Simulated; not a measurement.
# H_Cl in AgCl (Fm-3m), charge −1, part 2 of 2

One charge state (−1) of a hydrogen on a lattice site in AgCl (Fm-3m), run in a cell of 54 host atoms with 1 Cl taken out and 1 H put in.

Plane-wave PAW DFT, r2SCAN; relaxation and single points of a defect supercell at fixed charge in a uniform background.

So far: Set-up; Relaxation, r2SCAN.

**3. Single point**

Level of this step: plane-wave PAW DFT, r2SCAN; single point of a charged defect supercell on the structure relaxed with r2SCAN; PAW set soft_1.

Defect states can disperse in a cell of this size, so the energy is taken again at a 2×2×2 shifted mesh, on the relaxed structure. This run also reports how far each state near the gap is spread, and the spin density at the nuclei.

The sampling is now a 2×2×2 shifted mesh.

Input file qm1_M1.point/input.yaml:

```yaml
crystal:
  checkpoint: "../qm1_M1.relax.run"
  host: checkpoint
total_charge: -1
basis:
  ecutwfc: 500
  xc_grid: 2
hamiltonian:
  xc: r2scan
  pseudopotentials: { kind: paw, paw: { folder: soft_1 } }
kpoints:
  mp_grid: { grid: [2, 2, 2], shift: [0.5, 0.5, 0.5] }
magnetization:
  spin_polarized: true
  initial_magnetization: 1
  spin_locking: { lock_magnetization: hard }
scf:
  occupations: { method: fermi_dirac, width: 0.01 }
  max_iter: 60
output:
  forces: true
  eigenvalues: true
  charged_corrections:
    epsilon: 5.33
    static_epsilon: 16.41
    defect_position: [0.5, 0.5, 0.5]
  eigenstates: { localisation: true }
  populations: true
  efg: {}
  band_densities: [{ bands: [v1, v1] }, { bands: [c1, c1] }]
  write_density: true
  write_potential: true
  volumetric_format: npy
checkpoint:
  read: "../qm1_M1.relax.run"
  write: "../qm1_M1.point.run"
  compress: false
  write_wavefunctions: false
  write_every: 100000
```

The run is started by

```bash
$ dft run input.yaml --threads 4 --pin off --max-ram 15073MiB --backend cpu --events-out ev --progress --plain --runs-dir out
```

Numbers of over 12 decimals in the logs are rounded to 6 here.

The log of the run:

```text
[...]
crystal.checkpoint: the structure is that of <dir>, a `relax` run, at its step 27: its result, under r2scan at a charge of -1 e; 54 atoms read, 0 with a starting moment; crystal.structure_sha256 for this input is
Ag: output.efg is read without spin–orbit coupling, which moves field gradients at and beside such atoms by some per cent and up to a factor of two; PAW files take it under magnetization.noncollinear and magnetization.spin_orbit
[...]
Crystal: 54 atoms, lattice volume = 1151.026 Å³
Basis set: ecut = 500 eV, 29123 PW (Γ), exchange–correlation on 180×180×180 points (8 copies of the dense FFT grid, shifted against one another)
Bands: 419, of which v1, the nominal top of the filled ones, is band 349 counted from 1 (348 counted from 0)
Symmetry: 1 space group operations
[...]
k-points: 4 of 8 (time reversal used)
[...]
Stability of the state it starts from, as read at its close in the collinear treatment: not read, because the mixer in use, unlike msr1, does not test its closes by its own steps (another_mixer); its run was given moments
Starting moments: Σ|m| = 1 μB on 54 of 54 sites; this step starts from the density that it was given
[...]
SCF iter  11: F=-233518.669911 eV  HF=-233518.669911 eV  |F-HF|=9.90e-9  |Δ(HF+E_count)|=   9.49e-9  Δρ=8.09e-7 (↑8.09e-7 ↓7.96e-7)  dr2=2.44e-8  dr2_τ=2.62e-10  dr2_m=3.65e-10  M=1.000 μB ∫|m|=1.091 μB  ethr=8.25e-12  ⟨swp⟩=7.6  Hψ=18803  notcnv=0
SCF 1 converged in 11 iterations: F = -233518.669911 eV  dr2 = 2.44e-8
[...]
this state was not tested for a lower state beside it, because the mixer in use, unlike msr1, does not test its closes by its own steps (another_mixer; see scf.mixing.algorithm and scf.lower_state_search)
SCF converged after 11 iterations
Magnetization: 1.0000 μB (349.0000 up, 348.0000 down)
Absolute magnetization: 1.1252 μB (∫|ρ↑−ρ↓|, with the PAW one-centre terms)
[...]
Per-site moments (μB) at R_I (Å): [(0.000497014, 1.029007), (0.0010289, 1.139582), (0.00293191, 1.127449), [... 51 left out ...]
Free energy (F): -233518.669911 eV
[...]
Internal energy: -233518.669911 eV  (E = F + TS)
E sigma→0 (E₀):  -233518.669911 eV
Fermi energy:    9.321336 (↑ 9.568245, ↓ 8.433925) eV
[...]
--- Forces (eV/Å), atoms counted from 1 ---
  atom   1  Ag     0.00338427     0.00239616     0.00229728
  atom   2  Cl     0.01095194     0.01350401     0.00748239
  [... 13 atoms left out ...]
  atom  16  Cl     0.03838867    -0.05427266    -0.00463310
  [... 11 atoms left out ...]
  atom  28  H     -0.03919873     0.03022804    -0.04613170
  atom  29  Ag    -0.02076168    -0.00062853     0.00902461
  [... 2 atoms left out ...]
  atom  32  Cl    -0.00634717    -0.05212413     0.03424052
  atom  33  Ag     0.01970488     0.05914801     0.02145474
  [... 1 atom left out ...]
  atom  35  Ag    -0.07276474    -0.00382873     0.03869016
  [... 4 atoms left out ...]
  atom  40  Cl    -0.00730184     0.01800863     0.00430338
  [... 4 atoms left out ...]
  atom  45  Ag     0.00746085    -0.00130453    -0.02129301
  [... 1 atom left out ...]
  atom  47  Ag     0.02457490    -0.05553865     0.02592760
  [... 3 atoms left out ...]
  atom  51  Ag     0.03821681    -0.00460259    -0.07299519
  [... 3 atoms left out ...]
  max |Σ_I F_I| component: 2.21e-3 eV/Å
--- PAW observables at the nuclei: V_zz in 10²¹ V/m², potentials from the cell's mean, atoms counted from 1 ---
  [... 30 lines on atoms farther from the defect left out ...]
  atom  16  Cl V_zz =    -4.261157   η = 0.9666   by run symmetry: allowed
            electrostatic potential = -1777.163263 V   contact ρ = 24242.881424 e/Å³   contact ρ_s (e/Å³): all electrons +0.508932, valence +0.500394
  [... 22 lines on atoms farther from the defect left out ...]
  atom  28  H  V_zz =    +0.386691   η = 0.8828   by run symmetry: allowed
[...]
atom  29  Ag V_zz =    -5.251092   η = 0.2204   by run symmetry: allowed
[...]
atom  32  Cl V_zz =    -4.179190   η = 0.9223   by run symmetry: allowed
[...]
atom  33  Ag V_zz =    -6.340034   η = 0.5191   by run symmetry: allowed
[...]
atom  35  Ag V_zz =    -1.641612   η = 0.2718   by run symmetry: allowed
[...]
atom  40  Cl V_zz =    -3.802687   η = 0.9001   by run symmetry: allowed
[...]
atom  45  Ag V_zz =    -5.245342   η = 0.2087   by run symmetry: allowed
[...]
atom  47  Ag V_zz =    +4.500144   η = 0.9602   by run symmetry: allowed
[...]
atom  51  Ag V_zz =    -1.555474   η = 0.2265   by run symmetry: allowed
[...]
--- Charged-cell corrections in eV (Makov–Payne, q = -1.000 e, ε = 5.330 of the electrons, 16.410 with the ions) ---
[...]
E_corr1          = +0.372282  (monopole, q²α_M/2εL)
  F Makov-Payne    = n/a  (the rows are of the electrons' constant alone; dft place-levels tells what screens the charge)
[...]
--- Band table (eV; the first three rows and the last of 8) ---
[...]
[... further k-points left out ...]
--- Löwdin populations: 54 sites ---
  site symbol       q [e]    m [muB]
     0     Ag     18.4327     0.0011
     1     Cl      7.5362     0.0010
  [... 13 atoms left out ...]
    15     Cl      7.5420     0.0168
  [... 11 atoms left out ...]
    27      H      1.3325     0.1402
    28     Ag     18.4059     0.0342
  [... 2 atoms left out ...]
    31     Cl      7.5430     0.0165
    32     Ag     18.4653     0.0531
  [... 1 atom left out ...]
    34     Ag     18.5575     0.1431
  [... 4 atoms left out ...]
    39     Cl      7.5509     0.0024
  [... 4 atoms left out ...]
    44     Ag     18.4051     0.0322
  [... 1 atom left out ...]
    46     Ag     18.5213     0.0964
  [... 3 atoms left out ...]
    50     Ag     18.5596     0.1444
  [... 3 atoms left out ...]
  spilling = 0.003083 (of n_electrons = 697.000000)
--- Band densities, each state counted as filled ---
  window                                       electrons  max residual (eV)  cut levels
  bands: [v1, v1]                    1.000000 + 1.000000             2.6e-4           0
  bands: [c1, c1]                    1.000000 + 1.000000             2.8e-4           0
```

It took 4.6 min on 4 threads of Intel Xeon 6975P-C (Granite Rapids), shared host; peak memory 11 GiB; 17 min of CPU time.

Under r2SCAN at a 2×2×2 shifted mesh the largest force component on this structure is 0.07 eV/Å.

States next to the filling edge at the first k-point, on the run's own zero (eigenstates.tsv). The participation number counts the atoms that a state is spread over, of 54; bands count from 0.

```tsv
spin	band	energy (eV)	occupation	participation	largest share on	share
down	342	7.306	1.00	34.5	Ag29	0.07
down	343	7.375	1.00	35.6	Ag27	0.05
down	344	7.388	1.00	40.0	Ag53	0.06
down	345	7.399	1.00	35.0	Ag9	0.05
down	346	7.450	1.00	36.7	Ag27	0.05
down	347	7.460	1.00	41.6	Ag25	0.04
down	348	9.387	0.00	24.6	Ag47	0.09
down	349	9.985	0.00	40.4	Ag51	0.06
down	350	10.774	0.00	15.9	Ag45	0.13
down	351	11.064	0.00	15.8	Ag33	0.17
down	352	11.257	0.00	39.9	Ag47	0.05
up	343	7.368	1.00	35.8	Ag27	0.05
up	344	7.376	1.00	37.4	Ag53	0.06
up	345	7.395	1.00	34.8	Ag21	0.05
up	346	7.443	1.00	35.5	Ag27	0.05
up	347	7.454	1.00	41.0	Ag25	0.04
up	348	9.128	1.00	16.6	Ag47	0.11
up	349	9.881	0.00	50.1	Ag51	0.03
up	350	10.709	0.00	15.9	Ag45	0.12
up	351	10.997	0.00	13.5	Ag33	0.18
up	352	11.230	0.00	41.4	Ag13	0.05
up	353	11.320	0.00	35.3	Ag11	0.05
```

Under r2SCAN at the first k-point of a 2×2×2 shifted mesh, the highest filled state is spin up, spread over 17 of 54 atoms, and the lowest empty one, 0.26 eV above it, is spin down, spread over 25 of 54 atoms.

Valence electrons by atom (Löwdin), nearest atoms first, with the excess over far atoms of the same element, which can also hold differences between inequivalent host sites (the log counts sites from 0):

```tsv
atom	distance from the centre (Å)	electrons	excess
H28	1.26	1.332	-
Ag47	1.54	18.521	0.116
Ag33	1.55	18.465	0.060
Ag51	2.36	18.560	0.154
Ag35	2.38	18.558	0.152
Ag45	2.47	18.405	-0.001
Ag29	2.51	18.406	0.000
Cl32	3.82	7.543	0.005
```

The largest moments in the atoms' spheres: H28 0.08, Ag51 0.06, Ag35 0.06, Ag33 0.04, Cl34 0.04, Ag47 0.03 μB.

Contact couplings A = (2/3) μ0 ge μB gN μN ρs / (2S h), for each element's most abundant magnetic isotope:

```tsv
atom	isotope	distance from the centre (Å)	contact spin density (e/Å³)	A (MHz)
Ag51	107Ag	2.36	13.0	-350.9
Ag35	107Ag	2.38	12.9	-348.2
H28	1H	1.26	0.328	217.5
Ag47	107Ag	1.54	6.28	-169.2
Cl34	35Cl	4.15	0.920	59.8
Ag29	107Ag	2.51	2.04	-54.9
Ag45	107Ag	2.47	1.76	-47.5
Cl30	35Cl	3.99	0.709	46.1
Cl46	35Cl	3.98	0.699	45.4
Cl16	35Cl	3.83	0.509	33.1
```

Spin density in the bc plane at fractional x = 0.500, through the centre, with atoms of Cl and H within 0.45 Å of it.

Values in units of 1e-2 e/Å³, 13 rows by 16 columns, each cell a mean:
```
 0.0  0.0  0.0  0.0  0.0  0.0  0.2  0.5  0.3  0.1  0.0  0.0  0.0  0.0  0.0  0.1
 0.0  0.0  0.2  0.1  0.0  0.0  0.0  0.5  0.4  0.1  0.0  0.0  0.0  0.0  0.0  0.0
 0.0  0.0  0.1  0.0  0.0  0.0  0.0  0.9  1.6  0.3  0.0  0.0  0.1  0.1  0.1  0.0
 0.0  0.0  0.0  0.0  0.0  0.0  0.3  0.5  0.3  0.1  0.0  0.0  0.0  0.0  0.0  0.0
 0.0  0.0  0.0  0.1  0.1 -0.1  0.2  0.8  1.8  1.4  0.6  0.0  0.0  0.0  0.0  0.0
 0.2  0.3  0.3  0.1  0.3  0.9  0.4  0.4  1.8  2.5  1.8  0.3  0.9  0.4  0.4  0.2
 0.2  0.9  0.7  1.1  0.2  2.7  8.4  1.0  0.8  2.4  2.7  1.1  1.0  2.3  1.4  0.7
 0.1  0.1  0.1  0.3  0.0  0.5  2.5  1.1  0.0  0.4  1.8  1.7  0.4  0.4  0.1  0.3
 0.0  0.0  0.0  0.0  0.0  0.1  0.2  0.2 -0.1  0.0  0.6  0.8  0.3  0.0  0.0  0.0
 0.0  0.0  0.0  0.0  0.0  0.0  0.0  0.1  0.0  0.0  0.0  0.0  0.4  0.3  0.0  0.0
 0.0  0.1  0.1  0.1  0.0  0.0  0.0  0.3  0.2  0.0  0.0  0.0  0.7  0.6  0.0  0.0
 0.0  0.0  0.0  0.0  0.0  0.0  0.0  0.1  0.4  0.1  0.0  0.0  0.0  0.4  0.4  0.1
 0.0  0.0  0.0  0.0  0.0  0.0  0.1  0.1  0.1  0.1  0.0  0.0  0.0  0.1  0.2  0.1
```
Columns run along b (11.8 Å), rows up along c (11.8 Å). Atoms in or near the plane, at fractional coordinates: Cl at (0.17, 0.16), Cl at (0.15, 0.50), Cl at (0.17, 0.83), Cl at (0.51, 0.16), H at (0.41, 0.49), Cl at (0.49, 0.84), Cl at (0.83, 0.18), Cl at (0.85, 0.50), Cl at (0.83, 0.84).

Electrostatic potential energy in the bc plane at fractional x = 0.500, through the centre, with atoms of Cl and H within 0.45 Å of it. With pseudopotentials it is smooth inside the atoms' cores, unlike the true potential.

Ten even steps from '0' (-32 eV) to '9' (12 eV), each cell a mean:
```
999999999999999999999999999999999
999888999999997789999999987899999
999511479999983014899999841138999
999600027999994000389999940002799
999850004999998400169999984000599
999997436999999975589999999744799
999999999999999999999999999999999
999999999998878899999999999999999
999999999998755789989999999999999
998789999999875689988999987789999
996213799999988889999999972126999
997100169999758999999999972000599
999510038999735899999999996100279
999974358999988888788999999854589
999999999999999987657899999999999
999999999999999998767899999999999
999999999999999999988899999999999
999888999999998889999999877899999
998412589999995225899999720158999
998400038999995000389999820005999
999830015999998300059999972002799
999985336999999853269999998646899
999999999999999999899999999999999
999999999999999999999999999999999
```
Columns run along b (11.8 Å; values clipped at the 3rd and 97th percentile), rows up along c (11.8 Å). Atoms in or near the plane, at fractional coordinates: Cl at (0.17, 0.16), Cl at (0.15, 0.50), Cl at (0.17, 0.83), Cl at (0.51, 0.16), H at (0.41, 0.49), Cl at (0.49, 0.84), Cl at (0.83, 0.18), Cl at (0.85, 0.50), Cl at (0.83, 0.84).

Valence density in the bc plane at fractional x = 0.500, through the centre, with atoms of Cl and H within 0.45 Å of it. It is the smooth field of the valence electrons, not physical close to the nuclei.

Ten even steps from '0' (0.0 e/Å³) to '9' (1.6 e/Å³), each cell a mean:
```
000000000000000000000000000000000
001232100000023431000000134310000
002599731000038997300000279973100
001596784000027958820000169578300
000268797200002789941000026889510
000014675200000146531000001466410
000000111100000001110000000011100
000000000001232100000000000000000
000000000001367310111000000000000
012331000000136521111100123320000
015897410001112211011100148984100
014976951001342100000000138859510
001597972000264211100000014889830
000136752000012112321100001257531
000001111000000112563100000011110
000000000000000001243100000000000
000000000000000000011100000000000
001232100000012221000001244210000
002698620000025885200001489852000
002695872000016978720000388596200
000378895100003787951000148898310
000025774100000257852000002465210
000000121000000001211000000011100
000000000000000000000000000000000
```
Columns run along b (11.8 Å), rows up along c (11.8 Å). Atoms in or near the plane, at fractional coordinates: Cl at (0.17, 0.16), Cl at (0.15, 0.50), Cl at (0.17, 0.83), Cl at (0.51, 0.16), H at (0.41, 0.49), Cl at (0.49, 0.84), Cl at (0.83, 0.18), Cl at (0.85, 0.50), Cl at (0.83, 0.84).

From the caveats of place-levels on the r2SCAN run of this state at a 2×2×2 shifted mesh, each cut to its opening words:

- charge −1 (1 μB): a band-filling correction moves a carrier to the host's band edge, which changes its energy by -0.243 eV
- charge −1 (1 μB): its alignment with the host at atomic sites is doubtful: the cell is too small to show whether the defect's potential has decayed: take a larger one
- charge −1 (1 μB): flagged: stability check not made

**4. Outcome**

```json
{
  "charge": "−1",
  "total moment": "1.00 μB, locked in the input",
  "energy gained in the first finished relaxation of this state as set up": "1.94 eV, from the randomly displaced start",
  "largest displacement from the ideal sites": "1.27 Å",
  "neighbours of H28": "Ag 1.87, Ag 1.87, Ag 1.90, Ag 2.10, Cl 2.88, Cl 3.34, Cl 3.34 Å",
  "move of H28 off its site": "1.27 Å",
  "highest filled state at the first k-point": "spin up, spread over 17 of 54 atoms",
  "lowest empty state at the first k-point": "0.26 eV above it, spin down, spread over 25 of 54 atoms"
}
```

In words: At charge −1 the cell relaxes by 1.94 eV from its start (a figure that depends in part on that start) in its first finished relaxation; after the last one (r2SCAN) atoms stand up to 1.27 Å from the ideal sites; at the first k-point the highest filled state is spread over 17 of 54 atoms and the lowest empty one lies 0.26 eV above it. place-levels (r2SCAN) holds charge −1 at 1 μB, and puts (0/−1) at 1.85 eV (with band filling) above the valence top, with a gap of 1.47 eV. The energy fell by 1.937 eV from the randomly displaced start; against the sites as typed, H28 ends farthest off, by 1.27 Å, once the mean shift is taken out. H28 ends 1.26 Å from where it was put, so the defect's name tells the start alone. Against a neutral run at the same places, place-levels reads the difference in charge as narrow (1.55 Å where it is widest against the cell, wide from 1.66 Å); the carrier so read can be that of either run. Under r2SCAN at a 2×2×2 shifted mesh, the place-levels run that reads this state adds a band-filling term of -0.24 eV, which it does where it finds carriers beyond a band edge of the host. Limits: r2SCAN makes the gap too small and tends to spread out bound carriers; spin–orbit coupling, which can matter with heavy atoms, is left out.

[Logs are printed without paths, hosts, clocks, repeated set-up lines and the standing remarks that a program may print on its own settings, such as how far it seeks lower states.]

[Hosts, paths, dates, database ids (printed as entryN), source tags and the programs' standing remarks are cut or masked in the printed files.]

[A defect's name tells the site on which it was built; relaxed atoms can leave that site.]

[For some hosts the program warned that the k-mesh of the response run may be too coarse for force constants and the static dielectric constant; such warnings are not shown here.]
